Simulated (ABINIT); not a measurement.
## Iridium: vibrational entropy S against temperature, fitted and tested on a withheld row

The database entry behind the starting cell differs from later determinations by our own check (0.1 to 0.3 % short, probably kX units), so it need not match the best structure at ambient conditions.

System: Iridium, 1 Ir in the cell, space group Fm-3m. Cell as run: a = 2.735, b = 2.735, c = 2.735 Å, angles 60.0, 60.0, 60.0°, 1 atoms. From the study “Iridium (Fm-3m): phonons and their coupling to the electrons”.

Method: DFT PBE, scalar-relativistic, plane waves, PseudoDojo norm-conserving pseudopotentials (ABINIT 10.8.3). Settings shared by all rows: cutoff 30 Ha, 12×12×12 k-mesh, nonlocal form Legendre, Gaussian occupations, smearing width 0.01 Ha, 4×4×4 q-mesh, DOS mesh 20×20×20. The base run prints -0.87 GPa, mostly the error of a finite basis; the relaxation, with a smoothed and higher cutoff, had brought the cell to rest. These are harmonic frequencies at zero temperature: anharmonic shifts and linewidths and thermal expansion are left out. Spin-orbit coupling is left out, which can matter for the heavy elements here.

Harmonic thermodynamic functions per atom, summed over the density of states scaled to three modes an atom; melting is ignored.

The table, with one value held back:

| temperature (K) | vibrational entropy S (J/mol-atom/K) |
| --- | --- |
| 0 | 0.00 |
| 50 | 2.78 |
| 100 | 11.63 |
| 200 | 25.90 |
| 300 | 35.40 |
| 400 | 42.35 |
| 500 | 47.81 |
| 600 | 52.30 |
| 700 | 56.11 |
| 800 | 59.42 |
| 900 | 62.34 |
| 1000 | ? |

**Question.** What vibrational entropy S should the row at temperature = 1000 K hold? Fit a suitable law to the other rows.

**Law.** At high temperature the harmonic entropy is S = 3R [ln(T/θ₀) + 1] + b/T², with kθ₀ the geometric mean of ħω, so S − 3R ln T is a straight line in 1/T² (3R = 24.943 J/(mol K), T in K). Only rows from 300 K up are used. In symbols, S − 3R ln T = c0 + c1 (10⁴/T²), with vibrational entropy S in J/mol-atom/K.

**Fit.** Least squares on 7 rows: the means are 0.0413953 for 10⁴/T² and -107.197 for S − 3R ln T; the sums about the means are Sxx = 0.00744136 and Sxy = 0.0348391. So c1 = Sxy/Sxx = 4.6818 and c0 = -107.197 − c1 × 0.0413953 = -107.391.

| temperature (K) | 10⁴/T² | S − 3R ln T | computed | fit | computed − fit |
| --- | --- | --- | --- | --- | --- |
| 300 | 0.11111 | -106.8717 | 35.40 | 35.401 | -0.001 |
| 400 | 0.0625 | -107.0975 | 42.35 | 42.349 | 0.001 |
| 500 | 0.04 | -107.2035 | 47.81 | 47.810 | 0.000 |
| 600 | 0.027778 | -107.2612 | 52.30 | 52.300 | 0.000 |
| 700 | 0.020408 | -107.2962 | 56.11 | 56.111 | -0.001 |
| 800 | 0.015625 | -107.3169 | 59.42 | 59.419 | 0.001 |
| 900 | 0.012346 | -107.3349 | 62.34 | 62.342 | -0.002 |

The intercept is 3R (1 − ln θ₀), so θ₀ = exp(1 − c0/3R) = 201 K, or 140 cm⁻¹.

**Prediction.** At temperature = 1000 K, 10⁴/T² = 0.01, the fit gives S − 3R ln T = -107.3442, so the law predicts 64.959 J/mol-atom/K. The computed value is 64.96 J/mol-atom/K, within one unit of its last digit of the prediction. The row lies beyond the fitted rows, so this is an extrapolation.

Measured cost of this study's runs, whether or not they are used above (ABINIT, PBE, Ir, 1 atom, k-mesh 12×12×12, cutoff 30 Ha), on shared hosts:

| run | q-mesh | hardware | wall time |
| --- | --- | --- | --- |
| single point | – | 8 MPI ranks of AMD EPYC 7B13 (Zen 3) | 6.2 s |
| phonons by linear response | 4×4×4 | 8 MPI ranks of AMD EPYC 7B13 (Zen 3) | 20 min |
| phonon density of states | 4×4×4 | 1 thread of AMD EPYC 7B13 (Zen 3) | 0.85 s |

Each time is that of one step. Some steps read the files of earlier runs, which need not all be listed here.

[Hosts, paths, dates, database ids (printed as entryN), source tags and the programs' standing remarks are cut or masked in the printed files.]
